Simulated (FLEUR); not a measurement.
# Magnetic state of EuS from several starts, part 2 of 3

Does EuS prefer parallel or opposed moments?

FLEUR MaX-R8.1; PBE with U = 6.7 eV, J = 0.7 eV on Eu f; all-electron FLAPW, Dirac cores, scalar-relativistic bands.

So far, largest spin moment in the muffin-tin sphere (μB): step 2 (run 1 (ferro +)) 6.94.

The database entry behind the starting cell differs from later determinations by our own check (0.1 to 0.3 % short, probably kX units), so it need not match the best structure at ambient conditions.

## Step 3: Run 2 (antiferro q=(0,1/2,1/2) +-)

Reversing part of the moments tests the sign of the couplings between them.

The cell is doubled to 4 atoms to hold this order. The mesh is halved along the doubled vector, so that both cells sample the same points. The k list default-1 (kpts.xml, not shown) is a Γ-centred 6×3×6 mesh.

inp.xml reads:

```
<?xml version="1.0" encoding="UTF-8" standalone="no"?>
<fleurInput fleurInputVersion="0.39">
   <comment>
      EuS
   </comment>
   <calculationSetup>
      <cutoffs Kmax="3.6" Gmax="10.8" GmaxXC="10.8" numbands="0"/>
      <scfLoop itmax="130" minDistance="0.0001" maxIterBroyd="15" imix="Anderson" alpha="0.05" precondParam="0.0" spinf="2.0" sdNocoIR="T"/>
      <coreElectrons ctail="T" frcor="F" kcrel="0" coretail_lmax="0"/>
      <xcFunctional name="pbe" relativisticCorrections="F"/>
      <magnetism jspins="2"/>
      <soc l_soc="F" theta="0.0" phi="0.0" spav="F"/>
      <expertModes spex="0" secvar="F"/>
      <geometryOptimization l_f="F" forcealpha="1.0" forcemix="BFGS" epsdisp="0.00001" epsforce="0.00001"/>
      <ldaU l_linMix="F" mixParam="0.05" spinf="1.0"/>
   </calculationSetup>
   <cell>
      <bzIntegration valenceElectrons="46.0" mode="hist" fermiSmearingEnergy="0.00293995">
         <kPointListSelection listName="default-1"/>
         <xi:include xmlns:xi="http://www.w3.org/2001/XInclude" href="kpts.xml"> </xi:include>
      </bzIntegration>
      <xi:include xmlns:xi="http://www.w3.org/2001/XInclude" href="sym.xml"> </xi:include>
      <bulkLattice scale="1.0">
         <bravaisMatrix>
            <row-1>    0.0000000000000000     5.6285492621210995     5.6285492621210995</row-1>
            <row-2>   11.2570985242421990     0.0000000000000000    11.2570985242421990</row-2>
            <row-3>   11.2570985242421990     5.6285492621210995     5.6285492621210995</row-3>
         </bravaisMatrix>
      </bulkLattice>
   </cell>
   <atomSpecies>
      <species name="Europium (7.000" element="Eu" atomicNumber="63">
         <mtSphere radius="2.8" gridPoints="925" logIncrement="0.014"/>
         <atomicCutoffs lmax="10" lnonsphr="8"/>
         <electronConfig flipSpins="F">
            <coreConfig>(1s1/2) (2s1/2) (2p1/2) (2p3/2) (3s1/2) (3p1/2) (3p3/2) (4s1/2) (3d3/2) (3d5/2) (4p1/2) (4p3/2) (4d3/2) (4d5/2)</coreConfig>
            <valenceConfig>(5s1/2) (5p1/2) (5p3/2) (6s1/2) (4f5/2) (4f7/2)</valenceConfig>
            <stateOccupation state="(4f5/2)" spinUp="3.0" spinDown="0.0"/>
            <stateOccupation state="(4f7/2)" spinUp="4.0" spinDown="0.0"/>
         </electronConfig>
         <energyParameters s="6" p="6" d="5" f="4"/>
         <ldaU l="3" U="6.7" J="0.7" l_amf="F"/>
         <lo type="SCLO" l="0" n="5" eDeriv="0"/>
         <lo type="SCLO" l="1" n="5" eDeriv="0"/>
      </species>
      <species name="Europium (-7.000" element="Eu" atomicNumber="63">
         <mtSphere radius="2.8" gridPoints="925" logIncrement="0.014"/>
         <atomicCutoffs lmax="10" lnonsphr="8"/>
         <electronConfig flipSpins="F">
            <coreConfig>(1s1/2) (2s1/2) (2p1/2) (2p3/2) (3s1/2) (3p1/2) (3p3/2) (4s1/2) (3d3/2) (3d5/2) (4p1/2) (4p3/2) (4d3/2) (4d5/2)</coreConfig>
            <valenceConfig>(5s1/2) (5p1/2) (5p3/2) (6s1/2) (4f5/2) (4f7/2)</valenceConfig>
            <stateOccupation state="(4f5/2)" spinUp="0.0" spinDown="3.0"/>
            <stateOccupation state="(4f7/2)" spinUp="0.0" spinDown="4.0"/>
         </electronConfig>
         <energyParameters s="6" p="6" d="5" f="4"/>
         <ldaU l="3" U="6.7" J="0.7" l_amf="F"/>
         <lo type="SCLO" l="0" n="5" eDeriv="0"/>
         <lo type="SCLO" l="1" n="5" eDeriv="0"/>
      </species>
      <species name="Sulfur (S)" element="S" atomicNumber="16">
         <mtSphere radius="2.17" gridPoints="717" logIncrement="0.016"/>
         <atomicCutoffs lmax="8" lnonsphr="6"/>
         <electronConfig flipSpins="F">
            <coreConfig>(1s1/2) (2s1/2) (2p1/2) (2p3/2)</coreConfig>
            <valenceConfig>(3s1/2) (3p1/2) (3p3/2)</valenceConfig>
            <stateOccupation state="(3p1/2)" spinUp="0.666667" spinDown="0.666667"/>
            <stateOccupation state="(3p3/2)" spinUp="1.333333" spinDown="1.333333"/>
         </electronConfig>
         <energyParameters s="3" p="3" d="3" f="4"/>
      </species>
   </atomSpecies>
   <atomGroups>
      <atomGroup species="Europium (7.000">
         <relPos label="                   1">.0000000000 .0000000000 .0000000000</relPos>
         <force calculate="T" relaxXYZ="TTT"/>
      </atomGroup>
      <atomGroup species="Europium (-7.000">
         <relPos label="                   2">.0000000000 1.000/2.000 .0000000000</relPos>
         <force calculate="T" relaxXYZ="TTT"/>
      </atomGroup>
      <atomGroup species="Sulfur (S)">
         <relPos label="                   3">1.000/2.000 .0000000000 1.000/2.000</relPos>
         <force calculate="T" relaxXYZ="TTT"/>
      </atomGroup>
      <atomGroup species="Sulfur (S)">
         <relPos label="                   4">1.000/2.000 1.000/2.000 1.000/2.000</relPos>
         <force calculate="T" relaxXYZ="TTT"/>
      </atomGroup>
   </atomGroups>
   <output dos="F" band="F" slice="F">
      <bandDOS minEnergy="-.5*Htr" maxEnergy="0.5*Htr" sigma="0.015" storeEVData="T"/>
      <plotting iplot="0" polar="F">
         <plot TwoD="T" vec1="  1.0  0.0  0.0" vec2="  0.0  1.0  0.0" vec3="  0.0  0.0  1.0" zero="  0.0  0.0  0.0" file="plot"/>
      </plotting>
      <moessbauerParams electricFieldGradient="F" isomerShift="F" coreHyperfine="F" valenceHyperfine="F"/>
   </output>
</fleurInput>
```

crystal.txt reads:

```
EuS
&input film=F cartesian=F /
0.00000000000  2.97850000000  2.97850000000
5.95700000000  0.00000000000  5.95700000000
5.95700000000  2.97850000000  2.97850000000
1.8897261246
1.0 1.0 1.0

4
63 0.00000000000  0.00000000000  0.00000000000 : 7.000
63 0.00000000000  0.50000000000  0.00000000000 : -7.000
16 0.50000000000  0.00000000000  0.50000000000
16 0.50000000000  0.50000000000  0.50000000000

&kpt div1=6 div2=3 div3=6 gamma=T /
```

Launch:

```sh
> OMP_NUM_THREADS=1 inpgen -f crystal.txt > inpgen.log  # inp.xml is then edited as shown
> OMP_NUM_THREADS=1 mpirun -n 4 fleur_MPI > fleur.log
```

The program printed:

```text
[banner, memory and clock lines left out]
Welcome to FLEUR        (www.flapw.de)
      MaX-Release 8.1          (www.max-centre.eu)

 ========== k-point set info ==========
 Selected k-point list: default-1
 k-point list type: mesh
 0 x 0 x 0
 Number of k points: 36

 ------------Calculation Setup---------------------------
 Number of PE/node        :            4
 Number of OMP-threads    :            1
 k-points in parallel     :            4
 pe's per k-point         :            1
 No of k-point loops      :            9
 Eigenvalue solver        :       lapack
 Number of basis functions:          601
 Approximate size of matrices (H+S) per k-point:         0.005 GB
 Iteration:     1   Distance:       6.66583439 me/bohr^3
 Iteration:     2   Distance:       5.91863549 me/bohr^3
 Iteration:     3   Distance:       2.79061329 me/bohr^3
 Iteration:     4   Distance:       2.06358177 me/bohr^3
 Iteration:     5   Distance:       1.43294459 me/bohr^3
 Iteration:     6   Distance:       0.32490207 me/bohr^3
 Iteration:     7   Distance:       0.28465112 me/bohr^3
 Iteration:     8   Distance:       0.04839367 me/bohr^3
 Iteration:     9   Distance:       0.03413312 me/bohr^3
 Iteration:    10   Distance:       0.00915403 me/bohr^3
 Iteration:    11   Distance:       0.00403813 me/bohr^3
 Iteration:    12   Distance:       0.00098430 me/bohr^3
 Iteration:    13   Distance:       0.00063719 me/bohr^3
 Iteration:    14   Distance:       0.00045002 me/bohr^3
 Iteration:    15   Distance:       0.00005273 me/bohr^3

 ********************************************************************
 Run finished successfully
 Stop message:
   all done
 ********************************************************************

--- out.xml (last complete iteration) ---
<iteration numberForCurrentRun="   15" overallNumber="   15">
         [... left out ...]
         <bandgap value="1.0878773928" units="eV"/>
         <sumValenceSingleParticleEnergies value="-5.6952982677" units="Htr"/>
         <FermiEnergy value="0.2439967086" units="Htr"/>
         <valenceDensity>
            <mtCharges spin="1">
               <mtCharge atomType="1" total="11.0482555" s="1.0411404" p="2.9366363" d="0.1769707" f="6.8903938"/>
               <mtCharge atomType="2" total="4.1102002" s="1.0333831" p="2.9084997" d="0.1458555" f="0.0193278"/>
               <mtCharge atomType="3" total="2.2520852" s="0.7499831" p="1.4958093" d="0.0054160" f="0.0006959"/>
               <mtCharge atomType="4" total="2.2308704" s="0.7480294" p="1.4747061" d="0.0070525" f="0.0008579"/>
            </mtCharges>
            <mtCharges spin="2">
               <mtCharge atomType="1" total="4.1102002" s="1.0333831" p="2.9084997" d="0.1458555" f="0.0193278"/>
               <mtCharge atomType="2" total="11.0482555" s="1.0411404" p="2.9366363" d="0.1769707" f="6.8903938"/>
               <mtCharge atomType="3" total="2.2308704" s="0.7480294" p="1.4747061" d="0.0070525" f="0.0008579"/>
               <mtCharge atomType="4" total="2.2520852" s="0.7499831" p="1.4958093" d="0.0054160" f="0.0006959"/>
            </mtCharges>
            <spinDependentCharge spin="1" total="23.0000000" interstitial="3.3585886" mtSpheres="19.6414114"/>
            <spinDependentCharge spin="2" total="23.0000000" interstitial="3.3585886" mtSpheres="19.6414114"/>
            <totalCharge value="46.0000000000"/>
         </valenceDensity>
         [... left out ...]
         <magneticMomentsInMTSpheres units="muBohr">
            <globalMagMoment atomType="1" vec="0.00000   0.00000   6.93806"/>
            <localMagMoment atomType="1" vec="0.00000   0.00000   6.93806"/>
            <globalMagMoment atomType="2" vec="0.00000   0.00000  -6.93806"/>
            <localMagMoment atomType="2" vec="0.00000   0.00000  -6.93806"/>
            <globalMagMoment atomType="3" vec="0.00000   0.00000   0.02121"/>
            <localMagMoment atomType="3" vec="0.00000   0.00000   0.02121"/>
            <globalMagMoment atomType="4" vec="0.00000   0.00000  -0.02121"/>
            <localMagMoment atomType="4" vec="0.00000   0.00000  -0.02121"/>
         </magneticMomentsInMTSpheres>
         [... left out ...]
         <totalEnergy value="   -22503.6546616233" units="Htr">
            <sumOfEigenvalues value="   -13793.5056531729">
               <coreElectrons value="-13787.8103549052"/>
               <valenceElectrons value="-5.6952982677"/>
            </sumOfEigenvalues>
            <densityCoulombPotentialIntegral value="-37493.1565768281"/>
            <densityEffectivePotentialIntegral value="-38196.7816082709"/>
            <chargeDenXCDenIntegral value="-538.9227514065"/>
            <FockExchangeEnergyValence value="0.0000000000"/>
            <FockExchangeEnergyCore value="0.0000000000"/>
         [... left out ...]
            <dftUCorrection value="-1.4955323422"/>
            <tkbTimesEntropy value="0.0000031093"/>
            <freeEnergy value="-22503.6546647326"/>
            <extrapolationTo0K value="-22503.6546631780"/>
         </totalEnergy>
         [... left out ...]
         <ldaUDensityMatrixConvergence>
            <distance spin="1" distance="0.000001"/>
            <distance spin="2" distance="0.000001"/>
         </ldaUDensityMatrixConvergence>
         <densityConvergence units="me/bohr^3">
            <chargeDensity spin="1" distance="0.0000277065"/>
            <chargeDensity spin="2" distance="0.0000277065"/>
            <overallChargeDensity distance="0.0000527270"/>
            <spinDensity distance="0.0000170431"/>
         </densityConvergence>
      </iteration>
```

Elapsed: 54 s, on 4 MPI ranks of Intel Xeon Platinum 8488C (Sapphire Rapids), shared host; peak memory 0.49 GiB; 3.6 min of CPU time.

Spin moment in the muffin-tin sphere by atom:

```csv
atom,spin moment in the muffin-tin sphere (μB)
Eu1,6.94
Eu2,-6.94
S3,0.02
S4,-0.02
```

Read from the output:

```yaml
free_energy: -612355.6390 eV
program_s_band_gap_on_this_mesh_in_a_metal_only_a_level_spacing: 1.088 eV
magnetization: 0 μB
final_state: antiferromagnetic
```

It lies 5.50 meV a seeded atom over the first start, and its largest moment is 6.94 μB against 6.94 μB.

## Step 4: Start 3: antiferro q=(0,0,1/2) +-

Another pattern of signs weighs the neighbour shells otherwise.

This order needs a doubled cell of 4 atoms. The mesh is halved along the doubled vector, so that both cells sample the same points. The k list default-1 (kpts.xml, not shown) is a Γ-centred 6×6×3 mesh.

inp.xml, as its differences from that of step 3:

```diff
@@ -25,4 +25,4 @@
             <row-1>    0.0000000000000000     5.6285492621210995     5.6285492621210995</row-1>
-            <row-2>   11.2570985242421990     0.0000000000000000    11.2570985242421990</row-2>
-            <row-3>   11.2570985242421990     5.6285492621210995     5.6285492621210995</row-3>
+            <row-2>    5.6285492621210995     0.0000000000000000     5.6285492621210995</row-2>
+            <row-3>   11.2570985242421990    11.2570985242421990     0.0000000000000000</row-3>
          </bravaisMatrix>
@@ -77,3 +77,3 @@
       <atomGroup species="Europium (-7.000">
-         <relPos label="                   2">.0000000000 1.000/2.000 .0000000000</relPos>
+         <relPos label="                   2">.0000000000 .0000000000 1.000/2.000</relPos>
          <force calculate="T" relaxXYZ="TTT"/>
@@ -81,7 +81,4 @@
       <atomGroup species="Sulfur (S)">
-         <relPos label="                   3">1.000/2.000 .0000000000 1.000/2.000</relPos>
-         <force calculate="T" relaxXYZ="TTT"/>
-      </atomGroup>
-      <atomGroup species="Sulfur (S)">
-         <relPos label="                   4">1.000/2.000 1.000/2.000 1.000/2.000</relPos>
+         <relPos label="                   3">1.000/2.000 1.000/2.000 1.000/4.000</relPos>
+         <relPos label="                   4">1.000/2.000 1.000/2.000 -1.000/4.000</relPos>
          <force calculate="T" relaxXYZ="TTT"/>
```

crystal.txt reads:

```
EuS
&input film=F cartesian=F /
0.00000000000  2.97850000000  2.97850000000
2.97850000000  0.00000000000  2.97850000000
5.95700000000  5.95700000000  0.00000000000
1.8897261246
1.0 1.0 1.0

4
63 0.00000000000  0.00000000000  0.00000000000 : 7.000
63 0.00000000000  0.00000000000  0.50000000000 : -7.000
16 0.50000000000  0.50000000000  0.25000000000
16 0.50000000000  0.50000000000  0.75000000000

&kpt div1=6 div2=6 div3=3 gamma=T /
```

The program printed:

```text
[banner, memory and clock lines left out]
Welcome to FLEUR        (www.flapw.de)
      MaX-Release 8.1          (www.max-centre.eu)

 ========== k-point set info ==========
 Selected k-point list: default-1
 k-point list type: mesh
 0 x 0 x 0
 Number of k points: 36

 [... set-up left out ...]
 Iteration:     1   Distance:       6.66049470 me/bohr^3
 Iteration:     2   Distance:       5.91453983 me/bohr^3
 Iteration:     3   Distance:       2.78810268 me/bohr^3
 Iteration:     4   Distance:       2.06527150 me/bohr^3
 Iteration:     5   Distance:       1.42969257 me/bohr^3
[...]
[... left out ...]
            <freeEnergy value="-22503.6549169972"/>
            <extrapolationTo0K value="-22503.6549161941"/>
         </totalEnergy>
         [... left out ...]
         <ldaUDensityMatrixConvergence>
            <distance spin="1" distance="0.000001"/>
            <distance spin="2" distance="0.000001"/>
         </ldaUDensityMatrixConvergence>
         <densityConvergence units="me/bohr^3">
            <chargeDensity spin="1" distance="0.0000257049"/>
            <chargeDensity spin="2" distance="0.0000257161"/>
            <overallChargeDensity distance="0.0000491249"/>
            <spinDensity distance="0.0000151944"/>
         </densityConvergence>
      </iteration>
```

Elapsed: 47 s, on 4 MPI ranks; peak memory 0.46 GiB; 3.2 min of CPU time.

Spin moment in the muffin-tin sphere by atom:

```csv
atom,spin moment in the muffin-tin sphere (μB)
Eu1,6.95
Eu2,-6.95
S3,0.00
S4,0.00
```

This step gave:

- free energy: -612355.6459 eV
- program's band gap on this mesh (in a metal only a level spacing): 1.187 eV
- magnetization: 0 μB
- final state: antiferromagnetic

It lies 2.06 meV a seeded atom over the first start, and its largest moment is 6.95 μB against 6.94 μB.

## Step 5: The states side by side

Free energies are divided by the number of seeded atoms, so that cells of unlike size compare. Wavevectors q in the names are fractions of the primitive cell's reciprocal vectors.

Orders:

```
                     start                                  final state  typed order kept  energy over the lowest (meV a seeded atom)  largest sphere moment (μB)  net moment (μB a primitive cell)  mesh matched  CPU time (s)
                   ferro +  ferromagnetic, with opposed induced moments               yes                                           0                       6.943                                 7           yes         42.24
antiferro q=(0,1/2,1/2) +-                            antiferromagnetic               yes                                       5.496                       6.938                                 0           yes         213.3
  antiferro q=(0,0,1/2) +-                            antiferromagnetic               yes                                       2.064                       6.948                                 0           yes         189.1
```

(Part 2 of 3 ends here.)

[Logs and program files are shortened in this print: banners, set-up blocks, solver, clock and traceback lines can be left out without a mark of their own.]

[Logs are printed without paths, hosts, clocks, repeated set-up lines and the standing remarks that a program may print on its own settings, such as how far it seeks lower states.]

[Hosts, paths, dates, database ids (printed as entryN), source tags and the programs' standing remarks are cut or masked in the printed files.]

[Where a cell is said to come from a database of computed structures, the database is the Materials Project.]
